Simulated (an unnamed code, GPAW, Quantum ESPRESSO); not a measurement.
# Bands by layer and vacuum level of monolayer H-WTe2, part 6 of 9

Wanted: the bands by layer, the work function or ionisation potential, and valence spectra of monolayer H-WTe2.

unnamed code, Quantum ESPRESSO 7.5 and GPAW 26.7.0; DFT, LDA, plane-wave PAW, default files, scalar-relativistic (the session's first sound run).

So far. Step 4 (Bands by layer): The largest force component on a free atom is 0.124 eV/Å. The relaxation held a dispersion term that this run leaves out, so the two needn't agree; the term doesn't enter the levels.

## 10. Quantum ESPRESSO: bands

Level of this step: DFT, LDA, plane waves, ultrasoft GBRV pseudopotentials, scalar-relativistic (Quantum ESPRESSO).

The bands are solved at chosen points on the fixed potential, and their plane-wave coefficients give each state's share by layer.

File bands.in:

```
&control
  calculation = 'bands'
  prefix = 'pes'
  outdir = './tmp'
  pseudo_dir = './pp'
  verbosity = 'high'
/
&system
  ibrav = 0
  nat = 3
  ntyp = 2
  ecutwfc = 40.0
  ecutrho = 200.0
  occupations = 'smearing'
  nbnd = 21
  smearing = 'fd'
  degauss = 0.00147
/
&electrons
  conv_thr = 1.8e-08
  mixing_beta = 0.3
  electron_maxstep = 120
  mixing_mode = 'local-TF'
  diago_full_acc = .true.
/
ATOMIC_SPECIES
Te 127.6000 te_lda_v1.uspp.F.UPF
W 183.8400 w_lda_v1.2.uspp.F.UPF
CELL_PARAMETERS angstrom
 3.560595159 0.000000000 0.000000000
 -1.780297580 3.083565860 0.000000000
 0.000000000 0.000000000 18.586573576
ATOMIC_POSITIONS crystal
Te 0.333333333 0.666666667 0.594593096
W 0.000000000 -0.000000000 0.500000000
Te 0.333333333 0.666666667 0.405406904
K_POINTS crystal
48
 0.33333333 0.33333333 0.00000000 1
 0.31666667 0.31666667 0.00000000 1
 0.30000000 0.30000000 0.00000000 1
 0.28333333 0.28333333 0.00000000 1
 0.26666667 0.26666667 0.00000000 1
 0.25000000 0.25000000 0.00000000 1
 ! [... 40 more points ...]
 0.36666667 0.26666667 0.00000000 1
 0.35000000 0.30000000 0.00000000 1
```

Run with:

```bash
> OMP_NUM_THREADS=1 mpirun -n 4 pw.x -nk 4 -in bands.in > bands.out
```

Log:

```text
[banner, memory and clock lines left out]
Program PWSCF v.7.5 starts

          URL

     Atomic positions and unit cell read from directory:
     ./tmp/pes.save/

     Message from routine setup:
     using ibrav=0 with symmetry is DISCOURAGED, use correct ibrav instead

     G-vector sticks info

     bravais-lattice index     =            0
     lattice parameter (alat)  =       6.7285  a.u.
     unit-cell volume          =    1377.1199 (a.u.)^3
     number of atoms/cell      =            3
     number of atomic types    =            2
     number of electrons       =        26.00
     number of Kohn-Sham states=           21
     kinetic-energy cutoff     =      40.0000  Ry
     charge density cutoff     =     200.0000  Ry
     Exchange-correlation= SLA  PZ   NOGX NOGC
                           (   1   1   0   0   0   0   0)

     celldm(1)=   6.728550  celldm(2)=   0.000000  celldm(3)=   0.000000
     celldm(4)=   0.000000  celldm(5)=   0.000000  celldm(6)=   0.000000

     crystal axes: (cart. coord. in units of alat)
               a(1) = (   1.000000   0.000000   0.000000 )
               a(2) = (  -0.500000   0.866025   0.000000 )
               a(3) = (   0.000000   0.000000   5.220075 )

     reciprocal axes: (cart. coord. in units 2 pi/alat)
               b(1) = (  1.000000  0.577350 -0.000000 )
               b(2) = (  0.000000  1.154701  0.000000 )
               b(3) = (  0.000000 -0.000000  0.191568 )

     PseudoPot. # 1 for Te read from file:
     ./pp/te_lda_v1.uspp.F.UPF
     Pseudo is Ultrasoft + core correction, Zval =  6.0
     Generated by new atomic code, or converted to UPF format
     Using radial grid of  891 points,  5 beta functions with:
                l(1) =   0
                l(2) =   0
                l(3) =   1
                l(4) =   1
                l(5) =   2
     Q(r) pseudized with  6 coefficients,  rinner =    1.800   1.800   1.800
                                                       1.800   1.800

     PseudoPot. # 2 for W  read from file:
     ./pp/w_lda_v1.2.uspp.F.UPF
     Pseudo is Ultrasoft + core correction, Zval = 14.0
     Generated by new atomic code, or converted to UPF format
     Using radial grid of  923 points,  8 beta functions with:
                l(1) =   0
                l(2) =   0
                l(3) =   0
                l(4) =   1
                l(5) =   1
                l(6) =   2
                l(7) =   2
                l(8) =   3
     Q(r) pseudized with  6 coefficients,  rinner =    1.350   1.350   1.350
                                                       1.350   1.350   1.350
                                                       1.350

     atomic species   valence    mass     pseudopotential
     Te                6.00   127.60000     Te( 1.00)
     W                14.00   183.84000     W ( 1.00)

     12 Sym. Ops. (no inversion) found

                                    s                        frac. trans.

      isym =  1     identity

 cryst.   s( 1) = (     1          0          0      )
                  (     0          1          0      )
                  (     0          0          1      )

 cart.    s( 1) = (  1.0000000 -0.0000000  0.0000000 )
                  (  0.0000000  1.0000000  0.0000000 )
                  (  0.0000000  0.0000000  1.0000000 )

      isym =  2     180 deg rotation - cart. axis [0,1,0]

 cryst.   s( 2) = (    -1          0          0      )
                  (     1          1          0      )
                  (     0          0         -1      )

 cart.    s( 2) = ( -1.0000000 -0.0000000  0.0000000 )
                  (  0.0000000  1.0000000  0.0000000 )
                  (  0.0000000  0.0000000 -1.0000000 )

      isym =  3     120 deg rotation - cryst. axis [0,0,1]

 cryst.   s( 3) = (     0          1          0      )
                  (    -1         -1          0      )
                  (     0          0          1      )

 cart.    s( 3) = ( -0.5000000 -0.8660254  0.0000000 )
                  (  0.8660254 -0.5000000  0.0000000 )
                  (  0.0000000  0.0000000  1.0000000 )

      isym =  4     120 deg rotation - cryst. axis [0,0,-1]

 cryst.   s( 4) = (    -1         -1          0      )
                  (     1          0          0      )
                  (     0          0          1      )

 cart.    s( 4) = ( -0.5000000  0.8660254  0.0000000 )
                  ( -0.8660254 -0.5000000  0.0000000 )
                  (  0.0000000  0.0000000  1.0000000 )

      isym =  5     180 deg rotation - cryst. axis [1,-1,0]

 cryst.   s( 5) = (     0         -1          0      )
[...]
cart.    s( 5) = (  0.5000000 -0.8660254  0.0000000 )
[...]
isym =  6     180 deg rotation - cryst. axis [2,1,0]

 cryst.   s( 6) = (     1          1          0      )
[...]
cart.    s( 6) = (  0.5000000  0.8660254  0.0000000 )
[...]
isym =  7     inv. 180 deg rotation - cart. axis [0,0,1]

 cryst.   s( 7) = (     1          0          0      )
[...]
cart.    s( 7) = (  1.0000000 -0.0000000  0.0000000 )
[...]
isym =  8     inv. 180 deg rotation - cart. axis [1,0,0]

 cryst.   s( 8) = (    -1          0          0      )
[...]
cart.    s( 8) = ( -1.0000000 -0.0000000  0.0000000 )
[...]
isym =  9     inv.  60 deg rotation - cryst. axis [0,0,1]

 cryst.   s( 9) = (    -1         -1          0      )
[...]
cart.    s( 9) = ( -0.5000000  0.8660254  0.0000000 )
[...]
isym = 10     inv.  60 deg rotation - cryst. axis [0,0,-1]

 cryst.   s(10) = (     0          1          0      )
[...]
cart.    s(10) = ( -0.5000000 -0.8660254  0.0000000 )
[...]
isym = 11     inv. 180 deg rotation - cryst. axis [0,1,0]

 cryst.   s(11) = (     1          1          0      )
                  (     0         -1          0      )
                  (     0          0          1      )

 cart.    s(11) = (  0.5000000  0.8660254  0.0000000 )
                  (  0.8660254 -0.5000000  0.0000000 )
                  (  0.0000000  0.0000000  1.0000000 )

      isym = 12     inv. 180 deg rotation - cryst. axis [1,1,0]

 cryst.   s(12) = (     0         -1          0      )
                  (    -1          0          0      )
                  (     0          0          1      )

 cart.    s(12) = (  0.5000000 -0.8660254  0.0000000 )
                  ( -0.8660254 -0.5000000  0.0000000 )
                  (  0.0000000  0.0000000  1.0000000 )

   Cartesian axes

     site n.     atom                  positions (alat units)
[...]
k(   10) = (   0.1833333   0.3175426   0.0000000), wk =   0.0416667
        k(   11) = (   0.1666667   0.2886751   0.0000000), wk =   0.0416667
        k(   12) = (   0.1500000   0.2598076   0.0000000), wk =   0.0416667
        k(   13) = (   0.1333333   0.2309401   0.0000000), wk =   0.0416667
        k(   14) = (   0.1166667   0.2020726   0.0000000), wk =   0.0416667
        k(   15) = (   0.1000000   0.1732051   0.0000000), wk =   0.0416667
        k(   16) = (   0.0833333   0.1443376   0.0000000), wk =   0.0416667
[...]
cryst. coord.
[...]
k(   41) = (   0.4666667   0.0666667   0.0000000), wk =   0.0416667
        k(   42) = (   0.4500000   0.1000000   0.0000000), wk =   0.0416667
        k(   43) = (   0.4333333   0.1333333   0.0000000), wk =   0.0416667
        k(   44) = (   0.4166667   0.1666667   0.0000000), wk =   0.0416667
        k(   45) = (   0.4000000   0.2000000   0.0000000), wk =   0.0416667
        k(   46) = (   0.3833333   0.2333333   0.0000000), wk =   0.0416667
        k(   47) = (   0.3666667   0.2666667   0.0000000), wk =   0.0416667
        k(   48) = (   0.3500000   0.3000000   0.0000000), wk =   0.0416667

     Dense  grid:    65763 G-vectors     FFT dimensions: (  32,  32, 160)

     Smooth grid:    47187 G-vectors     FFT dimensions: (  27,  27, 144)

     The potential is recalculated from file :
     ./tmp/pes.save/charge-density

     negative rho (up, down):  6.650E-02 0.000E+00
     Starting wfcs are   21 randomized atomic wfcs

     Band Structure Calculation
     Davidson diagonalization with overlap

     Computing kpt #:     1  of    12 on this pool

     Computing kpt #:     2  of    12 on this pool

     Computing kpt #:     3  of    12 on this pool

     Computing kpt #:     4  of    12 on this pool

     Computing kpt #:     5  of    12 on this pool

     Computing kpt #:     6  of    12 on this pool

     Computing kpt #:     7  of    12 on this pool

     Computing kpt #:     8  of    12 on this pool

     Computing kpt #:     9  of    12 on this pool

     Computing kpt #:    10  of    12 on this pool

     Computing kpt #:    11  of    12 on this pool

     Computing kpt #:    12  of    12 on this pool

     ethr =  6.92E-11,  avg # of iterations = 47.8

     End of band structure calculation

          k = 0.3333 0.5774 0.0000 (  5907 PWs)   bands (ev):

   -73.4078 -37.6539 -37.6407 -37.5844 -10.2885  -9.9501  -4.5663  -4.3172
    -3.6225  -2.7276  -2.6304  -1.2473   0.5015   1.4408   2.7122   3.3917
     4.9295   5.0944   5.4302   7.6935   8.8589

          k = 0.3167 0.5485 0.0000 (  5889 PWs)   bands (ev):

   -73.4078 -37.6551 -37.6386 -37.5844 -10.3021  -9.9581  -4.6034  -4.3050
    -3.5538  -2.7285  -2.6276  -1.2356   0.4651   1.4903   2.7263   3.3326
     4.9049   5.0670   5.5369   7.6787   8.7361

          k = 0.3000 0.5196 0.0000 (  5893 PWs)   bands (ev):

   -73.4079 -37.6575 -37.6346 -37.5847 -10.3458  -9.9835  -4.6700  -4.2633
    -3.3916  -2.7334  -2.6216  -1.1985   0.3730   1.6205   2.7615   3.1610
     4.9282   4.9920   5.7582   7.6383   8.4359

          k = 0.2833 0.4907 0.0000 (  5897 PWs)   bands (ev):

   -73.4079 -37.6593 -37.6298 -37.5852 -10.4225 -10.0274  -4.7135  -4.1864
    -3.2022  -2.7324  -2.6136  -1.1356   0.2617   1.7916   2.8062   2.9199
     4.8853   5.0278   6.0333   7.5786   8.0828

          k = 0.2667 0.4619 0.0000 (  5897 PWs)   bands (ev):

   -73.4081 -37.6600 -37.6248 -37.5859 -10.5318 -10.0894  -4.7106  -4.0715
    -3.0724  -2.6705  -2.6017  -1.0505   0.1580   1.9674   2.6579   2.8484
     4.7667   5.1838   6.3475   7.5000   7.7329

          k = 0.2500 0.4330 0.0000 (  5885 PWs)   bands (ev):

   -73.4082 -37.6590 -37.6198 -37.5869 -10.6706 -10.1679  -4.6547  -3.9181
    -3.0782  -2.5823  -2.4884  -0.9491   0.0756   2.1150   2.4166   2.8761
     4.6547   5.3853   6.6857   7.3960   7.4147

          k = 0.2333 0.4041 0.0000 (  5875 PWs)   bands (ev):

   -73.4084 -37.6568 -37.6147 -37.5880 -10.8334 -10.2603  -4.5481  -3.7284
    -3.1693  -2.5510  -2.2454  -0.8387   0.0162   2.1272   2.3115   2.8800
     4.5633   5.6296   6.9121   7.2571   7.2636

          k = 0.2167 0.3753 0.0000 (  5867 PWs)   bands (ev):

   -73.4086 -37.6531 -37.6098 -37.5895 -11.0133 -10.3632  -4.3987  -3.5069
    -3.3006  -2.5034  -1.9890  -0.7265  -0.0278   1.9919   2.3699   2.8568
     4.4978   5.9109   6.7283   7.0811   7.5353

          k = 0.2000 0.3464 0.0000 (  5873 PWs)   bands (ev):

[...]
4.4543   6.1892   6.5131   6.8758   7.4533

          k = 0.1833 0.3175 0.0000 (  5883 PWs)   bands (ev):

[...]
4.4211   6.1576   6.6335   6.6542   7.2006

          k = 0.1667 0.2887 0.0000 (  5883 PWs)   bands (ev):

[...]
4.3846   5.9455   6.4282   6.8946   7.0119

          k = 0.1500 0.2598 0.0000 (  5891 PWs)   bands (ev):

[...]
4.3336   5.7359   6.2066   6.7196   7.2661

          k = 0.1333 0.2309 0.0000 (  5883 PWs)   bands (ev):

[...]
4.2619   5.5418   5.9963   6.5194   7.5106

          k = 0.1167 0.2021 0.0000 (  5873 PWs)   bands (ev):

[...]
4.1692   5.3655   5.8028   6.3373   7.6433

          k = 0.1000 0.1732 0.0000 (  5875 PWs)   bands (ev):

[...]
4.0603   5.2078   5.6302   6.1732   7.5296

          k = 0.0833 0.1443 0.0000 (  5867 PWs)   bands (ev):

[...]
3.9435   5.0678   5.4815   6.0241   7.2328

[...]
k = 0.4667 0.3464 0.0000 (  5896 PWs)   bands (ev):

[...]
4.0535   4.2162   6.7754   7.1420   7.5231

          k = 0.4500 0.3753 0.0000 (  5892 PWs)   bands (ev):

[...]
3.8280   4.2286   7.1768   7.3578   7.6884

          k = 0.4333 0.4041 0.0000 (  5884 PWs)   bands (ev):

[...]
3.9635   4.3679   7.3779   7.6110   7.7620

          k = 0.4167 0.4330 0.0000 (  5886 PWs)   bands (ev):

[...]
4.1584   4.5311   7.2735   7.4656   7.8806

          k = 0.4000 0.4619 0.0000 (  5890 PWs)   bands (ev):

   -73.4080 -37.6663 -37.6223 -37.5851 -10.4221 -10.0350  -5.0237  -4.2397
    -3.0955  -2.5100  -2.3461  -1.1566   0.2352   1.8683   2.9261   3.0522
     4.3482   4.6993   6.7845   7.5305   8.1271

          k = 0.3833 0.4907 0.0000 (  5903 PWs)   bands (ev):

   -73.4079 -37.6627 -37.6283 -37.5848 -10.3732 -10.0033  -4.8773  -4.2612
    -3.1839  -2.5942  -2.5696  -1.1844   0.3097   1.7321   2.8935   3.0798
     4.5320   4.8555   6.3180   7.5890   8.3592

          k = 0.3667 0.5196 0.0000 (  5901 PWs)   bands (ev):

   -73.4078 -37.6589 -37.6339 -37.5846 -10.3305  -9.9761  -4.7314  -4.2863
    -3.3671  -2.6992  -2.6073  -1.2139   0.3933   1.5964   2.7876   3.2268
     4.7080   4.9828   5.8983   7.6409   8.5781

          k = 0.3500 0.5485 0.0000 (  5897 PWs)   bands (ev):

   -73.4078 -37.6554 -37.6385 -37.5844 -10.3001  -9.9572  -4.6131  -4.3079
    -3.5483  -2.7248  -2.6257  -1.2376   0.4684   1.4863   2.7296   3.3431
     4.8613   5.0658   5.5681   7.6790   8.7671

     XML data file, pseudopotentials, collected wavefunctions

```

A(k,E), total over k along the path and E. Zero: valence-band maximum.

Values in eV⁻¹, 12 rows by 16 columns, each cell a mean:
```
0.2 0.1 0.2 0.8 0.9 1.9 3.4 2.6 1.2 1.0 0.5 1.7 1.7 2.8 0.9 0.2
1.9 1.7 1.2 1.3 2.2 2.3 0.7 1.5 2.4 2.1 1.2 0.2 0.9 0.8 1.9 1.9
0.4 1.4 2.1 1.7 0.9 0.1 0.0 0.1 0.4 1.1 1.8 1.9 1.7 1.5 1.0 0.3
0.8 0.1 0.1 0.1 0.1 0.1 0.1 0.1 0.1 0.1 0.1 0.1 0.1 0.1 0.1 0.8
0.9 1.1 1.0 0.9 1.1 1.1 1.2 1.1 1.1 0.6 0.1 0.6 1.0 1.0 1.1 1.0
0.4 1.0 1.0 1.4 1.8 2.0 2.2 2.2 2.4 2.6 2.8 2.4 1.8 1.2 0.6 0.4
0.7 0.2 0.7 1.3 2.1 2.9 3.1 3.0 1.9 1.2 1.2 1.2 1.0 0.9 0.8 0.7
1.9 2.2 1.5 1.5 1.5 0.3 0.1 0.1 1.0 1.5 0.3 0.2 0.5 1.1 1.9 1.9
1.2 1.1 2.0 1.3 0.2 0.0 0.0 0.0 0.1 0.8 2.1 1.5 1.1 0.9 0.8 1.2
1.9 1.5 1.0 0.9 1.0 0.6 0.1 0.2 0.9 1.1 1.1 0.7 0.9 1.0 1.4 1.9
0.1 0.1 0.0 0.0 0.0 0.6 1.0 0.8 0.1 0.0 0.0 0.9 1.1 1.0 0.8 0.1
0.0 0.0 0.0 0.0 0.0 0.0 0.0 0.0 0.0 0.0 0.0 0.0 0.0 0.0 0.0 0.0
```
Columns: k along the path (Å⁻¹) from 0 to 2.78; rows upwards: E (eV) from -7.22 to 3.85.

Peaks of A(k,E) at the labelled points: for each region the eleven nearest the zero at most, each over 6 % of that point's highest, and the highest may be left out; weight and spread sum the levels within three half widths or 0.3 eV, so near peaks share levels. Peaks of the spectral function, the first 40 of 76 rows:

```tsv
point	weight on	E (eV)	A (1/eV)	weight near the peak	rms spread of levels (eV)
K	total	-4.82	6.634	2	0.125
K	total	-4.12	6.293	1	0
K	total	-3.22	7.657	2	0.049
K	total	-3.14	7.787	2	0.049
K	total	-1.76	6.276	1	0
K	total	0	6.357	1	0
K	total	0.94	6.346	1	0
K	total	2.2	6.319	1	0
K	total	2.88	6.334	1	0
K	top	-4.82	1.684	0.533	0.124
K	top	-4.12	1.736	0.276	0
K	top	-3.22	2.188	0.646	0.048
K	top	-3.14	2.834	0.646	0.048
K	top	-1.76	1.677	0.267	0
K	top	0	0.62	0.097	0
K	top	2.2	1.579	0.251	0
K	top	2.88	0.629	0.098	0
K	middle	-4.82	1.003	0.263	0.123
K	middle	-4.12	1.152	0.183	0
K	middle	-3.24	2.215	0.382	0.028
K	middle	-1.76	1.249	0.199	0
K	middle	0	4.289	0.676	0
K	middle	0.94	4.275	0.675	0
K	middle	2.2	1.95	0.306	0
K	middle	2.88	4.026	0.639	0
Γ	total	-5.6	6.29	1	0
Γ	total	-2.04	12.93	3	0.119
Γ	total	-1.78	6.879	3	0.119
Γ	total	-1.04	12.54	2	0
Γ	total	-0.34	6.267	1	0
Γ	total	3.08	12.65	2	0
Γ	total	3.4	12.91	2	0
Γ	top	-5.6	1.484	0.236	0
Γ	top	-2.04	1.174	0.494	0.121
Γ	top	-1.78	2.086	0.494	0.121
Γ	top	-1.04	1.641	0.261	0
Γ	top	-0.34	1.129	0.18	0
Γ	top	3.08	3.884	0.613	0
Γ	top	3.4	4.202	0.652	0
Γ	middle	-5.6	2.456	0.391	0
```

Levels are drawn here with a half width of 0.05 eV, so heights of A(k,E) don't compare between steps with other widths.

(Continued in part 7 of 9.)

[Logs are printed without paths, hosts, clocks, repeated set-up lines and the standing remarks that a program may print on its own settings, such as how far it seeks lower states.]

[Hosts, paths, dates, database ids (printed as entryN), source tags and the programs' standing remarks are cut or masked in the printed files.]

[Maps of the electrostatic potential energy from the unnamed code leave out the sawtooth potential of an applied field or a dipole correction, so their vacuum need not be flat; work functions include it.]
